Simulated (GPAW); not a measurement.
# A GW run on WO3 (Pm-3m) in GPAW, with inputs changed

Aim: change inputs of a GW run on WO3 (Pm-3m) and see what moves.

Program: GPAW 26.7.0. Level of theory: LDA and many-body steps on it, plane waves. Results are calculated unless marked as measured.

## Step 1: Set-up

Symmetry: Pm-3m, No. 221, cubic system. Conventional cell: a = 3.806 Å, b = 3.806 Å, c = 3.806 Å, α = 90.00°, β = 90.00°, γ = 90.00°. Nearest to W lie 6 O at 1.90 Å. Nearest to O lie 2 W at 1.90 Å. Farther neighbours and most contacts between anions are not listed.

Structure file:

```xyz
4
Lattice="3.8062 0.0000 0.0000 0.0000 3.8062 0.0000 0.0000 0.0000 3.8062" Properties=species:S:1:pos:R:3 pbc="T T T"
W     0.0000    0.0000    0.0000
O     0.0000    0.0000    1.9031
O     0.0000    1.9031    0.0000
O     1.9031    0.0000    0.0000
```

The cell and positions are those that the Materials Project relaxed with its own functionals (PBE, PBE+U or r2SCAN), kept fixed. Spin-orbit coupling is left out unless a step names it.

## Step 2: Base

This step: GPAW 26.7.0; G0W0 on LDA, plane waves, PAW.

Now the one-shot GW correction: screening in the RPA, then the self-energy of the levels asked for.

run.py reads:

```python
import json
import numpy as np
from gpaw.mpi import world
from gpaw.response.g0w0 import G0W0

gw = G0W0('full.gpw',
    filename='gw',
    kpts=[0, 9],
    bands=(14, 18),
    ecut=60,
    nbands=58,
    integrate_gamma='WS',
    ppa=True)
gw.calculate()
res = {mode: {k: v for k, v in r.items() if k != 'sigma_eskwn'}
       for mode, r in gw.all_results.items()}

if world.rank == 0:
    with open('result.json', 'w') as f:
        json.dump(res, f, default=lambda x: x.tolist())
```

Launch:

```
mpirun -n 4 gpaw python run.py
```

Numbers of over 12 decimals in the logs are rounded to 6 here.

Log:

```text
Using integrator: PointIntegrator
FrequencyGridDescriptor(from 0.000+0.000j to 0.000+27.211j eV, 2 points)
Nonperiodic BCs:  [False False False]
Using integrator: PointIntegrator
FrequencyGridDescriptor(from 0.000+0.000j to 0.000+27.211j eV, 2 points)
Nonperiodic BCs:  [False False False]
  ___  _ _ _
 |   || | | |
 | | || | | |
 |__ ||_____|
 |___|

BZ k-points: Symmetries present (total): 48

  [... matrices ...]
64 k-points: 4 x 4 x 4 Monkhorst-Pack grid + [1/8,1/8,1/8]
10 k-points in the irreducible part of the Brillouin zone
       k-points in crystal coordinates                weights
   0:     0.00000000    0.00000000    0.00000000          1/64
   1:     0.25000000    0.00000000    0.00000000          6/64
   2:     0.25000000    0.25000000    0.00000000         12/64
   3:     0.25000000    0.25000000    0.25000000          8/64
   4:     0.50000000    0.00000000    0.00000000          3/64
   5:     0.50000000    0.25000000    0.00000000         12/64
   6:     0.50000000    0.25000000    0.25000000         12/64
   7:     0.50000000    0.50000000    0.00000000          3/64
   8:     0.50000000    0.50000000    0.25000000          6/64
   9:     0.50000000    0.50000000    0.50000000          1/64

Distributing spins, k-points and bands (1 x 2 x 4) over 4 processes
Number of blocks: 1

Quasi particle states:
k-points (IBZ indices): [0, 9]
Band range: (14, 18)
  [... matrices ...]
Computational parameters:
Plane wave cut-off: 60 eV
Number of bands: 58
Coulomb cutoff: None
Broadening: 0.1 eV

fxc modes: GW
Kernel: RPA
Using Godby-Needs plasmon-pole approximation:
  Fitting energy: i*E0, E0 = 1.000 Hartree
Summing all q:

Calculating screened Coulomb potential
No Coulomb truncation
FrequencyGridDescriptor(from 0.000+0.000j to 0.000+27.211j eV, 2 points)
Removing empty qpoint cache files...

Calculating chi0 body with:
    Ground state adapter containing:
    Number of spins: 1
    Number of kpoints: 64
    Number of irreducible kpoints: 10
    Number of completely occupied states: 16
    Number of partially occupied states: 16
    Occupied states memory: 3.375 M / cpu

    Linear response parametrization:
    q_c: [0.0, 0.0, 0.0]
    Number of frequency points: 2
    Planewave cutoff: 60.0
    Number of bands: 58
    Number of planewaves: 57
    Broadening (eta): 1e-06
    comm.size: 4
    kncomm.size: 4
    blockcomm.size: 1

    Memory estimate of potentially large arrays:
        chi0_wGG: 0.099152 M / cpu
Integrating chi0 body.

Symmetries of q_c:
    Direct symmetries (Uq -> q): 48
    Indirect symmetries (TUq -> q): 0
In total 48 allowed symmetries.

  [... matrices ...]
10 groups of equivalent kpoints. 84.375% reduction.

Integral kind: response function
Integrating chi0 head and wings.

Symmetries of q_c:
    Direct symmetries (Uq -> q): 48
    Indirect symmetries (TUq -> q): 0
In total 48 allowed symmetries.

  [... matrices ...]
10 groups of equivalent kpoints. 84.375% reduction.

Integral kind: response function wings

Calculating chi0 body with:
    Ground state adapter containing:
    Number of spins: 1
    Number of kpoints: 64
    Number of irreducible kpoints: 10
    Number of completely occupied states: 16
    Number of partially occupied states: 16
    Occupied states memory: 3.375 M / cpu

    Linear response parametrization:
[... the further q-points ...]

Results:
f:      Occupation numbers
eps:     KS-eigenvalues [eV]
vxc:     KS vxc [eV]
exx:     Exact exchange [eV]
sigma:   Self-energies [eV]
dsigma:  Self-energy derivatives
Z:       Renormalization factors
qp:      QP-energies [eV]

k-point 0 (0): (0.000, 0.000, 0.000)                GW
band       f     eps     vxc     exx   sigma  dsigma       Z      qp
                                                                   GW
  14   1.000   1.694 -21.649 -26.205   5.098  -0.313   0.761   2.107
  15   1.000   1.694 -21.649 -26.205   5.098  -0.313   0.761   2.107
  16   0.000   3.262 -20.539 -15.518  -3.224  -0.234   0.810   4.719
  17   0.000   3.262 -20.539 -15.518  -3.224  -0.234   0.810   4.719

k-point 1 (9): (0.500, 0.500, 0.500)                GW
band       f     eps     vxc     exx   sigma  dsigma       Z      qp
                                                                   GW
  14   1.000   2.767 -21.599 -26.297   5.307  -0.340   0.747   3.222
  15   1.000   2.767 -21.599 -26.297   5.307  -0.340   0.747   3.221
  16   0.000   8.201 -24.000 -16.924  -4.658  -0.288   0.776  10.078
  17   0.000   8.201 -24.000 -16.924  -4.658  -0.288   0.776  10.077
```

Wall time 17 s (4 MPI ranks of Arm Neoverse V2, shared host); peak memory 1.4 GiB; 66 s of CPU time.

Numbers from this step:

```yaml
g0w0_gap_on_the_points_computed: 1.497 eV
least_direct_g0w0_gap_on_the_computed_points: 2.612 eV
z_at_the_valence_top: 0.7465
z_at_the_conduction_bottom: 0.8104
starting_gap_on_the_mesh: 0.4947 eV
k_of_the_valence_top: 0.5, 0.5, 0.5
k_of_the_conduction_bottom: 0, 0, 0
```

The gap on the mesh goes from 0.49 eV to 1.50 eV, a correction of +1.00 eV.

## Step 3: Fit frequency of the plasmon pole

run.py, as its differences from that of step 2:

```diff
@@ -9,6 +9,7 @@
     bands=(14, 18),
-    ecut=60,
-    nbands=58,
+    ecut=80,
+    nbands=89,
     integrate_gamma='WS',
-    ppa=True)
+    ppa=True,
+    E0=15.0)
 gw.calculate()
```

Launch:

```
mpirun -n 4 gpaw python run.py
```

Log:

```text
Using integrator: PointIntegrator
FrequencyGridDescriptor(from 0.000+0.000j to 0.000+15.000j eV, 2 points)
Nonperiodic BCs:  [False False False]
Using integrator: PointIntegrator
FrequencyGridDescriptor(from 0.000+0.000j to 0.000+15.000j eV, 2 points)
Nonperiodic BCs:  [False False False]
  ___  _ _ _
 |   || | | |
 | | || | | |
 |__ ||_____|
 |___|

BZ k-points: Symmetries present (total): 48

  [... matrices ...]
64 k-points: 4 x 4 x 4 Monkhorst-Pack grid + [1/8,1/8,1/8]
10 k-points in the irreducible part of the Brillouin zone
       k-points in crystal coordinates                weights
   0:     0.00000000    0.00000000    0.00000000          1/64
   1:     0.25000000    0.00000000    0.00000000          6/64
   2:     0.25000000    0.25000000    0.00000000         12/64
[...]
8:     0.50000000    0.50000000    0.25000000          6/64
   9:     0.50000000    0.50000000    0.50000000          1/64

Distributing spins, k-points and bands (1 x 2 x 4) over 4 processes
Number of blocks: 1

Quasi particle states:
k-points (IBZ indices): [0, 9]
Band range: (14, 18)
  [... matrices ...]
Computational parameters:
Plane wave cut-off: 80 eV
Number of bands: 89
Coulomb cutoff: None
Broadening: 0.1 eV

fxc modes: GW
Kernel: RPA
Using Godby-Needs plasmon-pole approximation:
  Fitting energy: i*E0, E0 = 0.551 Hartree
Summing all q:

Calculating screened Coulomb potential
No Coulomb truncation
FrequencyGridDescriptor(from 0.000+0.000j to 0.000+15.000j eV, 2 points)
Removing empty qpoint cache files...

Calculating chi0 body with:
    Ground state adapter containing:
    Number of spins: 1
    Number of kpoints: 64
    Number of irreducible kpoints: 10
    Number of completely occupied states: 16
    Number of partially occupied states: 16
[...]
Number of frequency points: 2
    Planewave cutoff: 80.0
    Number of bands: 89
    Number of planewaves: 81
    Broadening (eta): 1e-06
    comm.size: 4
    kncomm.size: 4
    blockcomm.size: 1

    Memory estimate of potentially large arrays:
        chi0_wGG: 0.200226 M / cpu
Integrating chi0 body.

Symmetries of q_c:
    Direct symmetries (Uq -> q): 48
    Indirect symmetries (TUq -> q): 0
In total 48 allowed symmetries.

  [... matrices ...]
10 groups of equivalent kpoints. 84.375% reduction.

Integral kind: response function
Integrating chi0 head and wings.

Symmetries of q_c:
    Direct symmetries (Uq -> q): 48
    Indirect symmetries (TUq -> q): 0
In total 48 allowed symmetries.

  [... matrices ...]
10 groups of equivalent kpoints. 84.375% reduction.

Integral kind: response function wings

Calculating chi0 body with:
    Ground state adapter containing:
    Number of spins: 1
    Number of kpoints: 64
    Number of irreducible kpoints: 10
    Number of completely occupied states: 16
    Number of partially occupied states: 16
    Occupied states memory: 3.375 M / cpu

    Linear response parametrization:
[... the further q-points ...]

Results:
f:      Occupation numbers
eps:     KS-eigenvalues [eV]
vxc:     KS vxc [eV]
exx:     Exact exchange [eV]
sigma:   Self-energies [eV]
dsigma:  Self-energy derivatives
Z:       Renormalization factors
qp:      QP-energies [eV]

k-point 0 (0): (0.000, 0.000, 0.000)                GW
band       f     eps     vxc     exx   sigma  dsigma       Z      qp
                                                                   GW
  14   1.000   1.694 -21.649 -26.205   4.992  -0.374   0.728   2.011
  15   1.000   1.694 -21.649 -26.205   4.992  -0.374   0.728   2.011
  16   0.000   3.262 -20.539 -15.518  -3.364  -0.276   0.784   4.561
[...]
k-point 1 (9): (0.500, 0.500, 0.500)                GW
band       f     eps     vxc     exx   sigma  dsigma       Z      qp
                                                                   GW
[...]
16   0.000   8.201 -24.000 -16.924  -4.933  -0.401   0.714   9.730
  17   0.000   8.201 -24.000 -16.924  -4.933  -0.401   0.714   9.730
```

It took 24 s on 4 MPI ranks; peak memory 1.3 GiB; 96 s of CPU time.

Numbers from this step:

| Quantity | Value |
| --- | --- |
| G0W0 gap on the points computed | 1.428 eV |
| least direct G0W0 gap on the computed points | 2.550 eV |
| Z at the valence top | 0.7188 |
| Z at the conduction bottom | 0.7839 |
| starting gap on the mesh | 0.4947 eV |
| k of the valence top | 0.5, 0.5, 0.5 |
| k of the conduction bottom | 0, 0, 0 |

Against G0W0 in GPAW (4×4×4 mesh, 58 bands, screening to 60 eV, Godby-Needs plasmon pole), the gap moves by −0.068 eV.

## Step 4: Response cutoff of 2 eV

run.py, as its differences from that of step 3:

```diff
@@ -9,7 +9,6 @@
     bands=(14, 18),
-    ecut=80,
-    nbands=89,
+    ecut=2,
+    nbands=36,
     integrate_gamma='WS',
-    ppa=True,
-    E0=15.0)
+    ppa=True)
 gw.calculate()
```

Launch:

```
mpirun -n 4 gpaw python run.py
```

Log:

```text
Using integrator: PointIntegrator
FrequencyGridDescriptor(from 0.000+0.000j to 0.000+27.211j eV, 2 points)
Nonperiodic BCs:  [False False False]
Using integrator: PointIntegrator
FrequencyGridDescriptor(from 0.000+0.000j to 0.000+27.211j eV, 2 points)
Nonperiodic BCs:  [False False False]
  ___  _ _ _
 |   || | | |
 | | || | | |
 |__ ||_____|
 |___|

BZ k-points: Symmetries present (total): 48

  [... matrices ...]
64 k-points: 4 x 4 x 4 Monkhorst-Pack grid + [1/8,1/8,1/8]
10 k-points in the irreducible part of the Brillouin zone
       k-points in crystal coordinates                weights
   0:     0.00000000    0.00000000    0.00000000          1/64
   1:     0.25000000    0.00000000    0.00000000          6/64
   2:     0.25000000    0.25000000    0.00000000         12/64
[...]
8:     0.50000000    0.50000000    0.25000000          6/64
   9:     0.50000000    0.50000000    0.50000000          1/64

Distributing spins, k-points and bands (1 x 2 x 4) over 4 processes
Number of blocks: 1

Quasi particle states:
k-points (IBZ indices): [0, 9]
Band range: (14, 18)
  [... matrices ...]
Computational parameters:
Plane wave cut-off: 2 eV
Number of bands: 36
Coulomb cutoff: None
Broadening: 0.1 eV

fxc modes: GW
Kernel: RPA
Using Godby-Needs plasmon-pole approximation:
  Fitting energy: i*E0, E0 = 1.000 Hartree
Summing all q:

Calculating screened Coulomb potential
No Coulomb truncation
FrequencyGridDescriptor(from 0.000+0.000j to 0.000+27.211j eV, 2 points)
Removing empty qpoint cache files...

Calculating chi0 body with:
    Ground state adapter containing:
    Number of spins: 1
    Number of kpoints: 64
    Number of irreducible kpoints: 10
    Number of completely occupied states: 16
    Number of partially occupied states: 16
    Occupied states memory: 3.375 M / cpu

    Linear response parametrization:
    q_c: [0.0, 0.0, 0.0]
    Number of frequency points: 2
    Planewave cutoff: 2.0
    Number of bands: 36
    Number of planewaves: 1
    Broadening (eta): 1e-06
    comm.size: 4
    kncomm.size: 4
    blockcomm.size: 1

    Memory estimate of potentially large arrays:
        chi0_wGG: 3.0517578125e-05 M / cpu
Integrating chi0 body.

Symmetries of q_c:
    Direct symmetries (Uq -> q): 48
    Indirect symmetries (TUq -> q): 0
In total 48 allowed symmetries.

  [... matrices ...]
10 groups of equivalent kpoints. 84.375% reduction.

Integral kind: response function
Integrating chi0 head and wings.

Symmetries of q_c:
    Direct symmetries (Uq -> q): 48
    Indirect symmetries (TUq -> q): 0
In total 48 allowed symmetries.

  [... matrices ...]
10 groups of equivalent kpoints. 84.375% reduction.

Integral kind: response function wings

Calculating chi0 body with:
    Ground state adapter containing:
    Number of spins: 1
    Number of kpoints: 64
    Number of irreducible kpoints: 10
    Number of completely occupied states: 16
    Number of partially occupied states: 16
    Occupied states memory: 3.375 M / cpu

    Linear response parametrization:
    q_c: [0.25, 0.0, 0.0]
    Number of frequency points: 2
    Planewave cutoff: 2.0
    Number of bands: 36
    Number of planewaves: 1
    Broadening (eta): 1e-06
    comm.size: 4
    kncomm.size: 4
    blockcomm.size: 1

    Memory estimate of potentially large arrays:
        chi0_wGG: 3.0517578125e-05 M / cpu
Integrating chi0 body.

Symmetries of q_c:
    Direct symmetries (Uq -> q): 8
    Indirect symmetries (TUq -> q): 0
In total 8 allowed symmetries.

  [... matrices ...]
24 groups of equivalent kpoints. 62.5% reduction.

Integral kind: response function

[... 3 further calls ...]

--- the script ended with ---
ValueError: zero-size array to reduction operation maximum which has no identity
```

It took 15 s on 4 MPI ranks; peak memory 1 GiB.

The run stopped with an error after 15 s.

The program's words: ValueError: zero-size array to reduction operation maximum which has no identity

The fault put into this input: response cutoff of 2 eV.

## Step 5: Side by side

Times are wall times on 4 MPI ranks of Arm Neoverse V2, shared host, good to a factor of about two.

```tsv
run	mesh	bands	screening cutoff (eV)	DFT gap (eV)	gap on the mesh (eV)	direct (eV)	time
base	4×4×4	58	60	0.495	1.497	2.612	17 s
fit frequency of the plasmon pole	4×4×4	89	80	0.495	1.428	2.550	24 s
```

## Step 6: What came out

* base: 1.497 eV
* fit frequency of the plasmon pole: 1.428 eV
* known limits: not at the basis limit; no spin-orbit coupling; coarse k mesh

What this shows: Fit frequency of the plasmon pole: −0.068 eV against base (keys changed: ecut_chi, nbands and E0; the shift is their joint effect). Bands and cutoff are finite, so the gap is not at the basis limit. The miss can reach some tenths of an eV and take either sign; the mesh is an error of its own. These stock PAW sets were not made for GW; the filled d or f shell of W lies in the frozen core, which bears on start and correction. In the G0W0 runs levels were corrected at 2 k points alone, so a gap called «on the mesh» is the least over those, and an edge elsewhere would be missed. The 4×4×4 mesh is coarse for this cell, which bears on the long-range parts of exchange and screening. The many-body steps are scalar-relativistic: spin-orbit coupling is not in them.

[Paths, hosts, dates, memory and timing lines, banners, echoed tables and standing remarks are left out of the program output.]

[Logs are printed without paths, hosts, clocks, repeated set-up lines and the standing remarks that a program may print on its own settings, such as how far it seeks lower states.]

[Runs of the session that timed out or met a known fault of the program may be left out.]

[Hosts, paths, dates, database ids (printed as entryN), source tags and the programs' standing remarks are cut or masked in the printed files.]
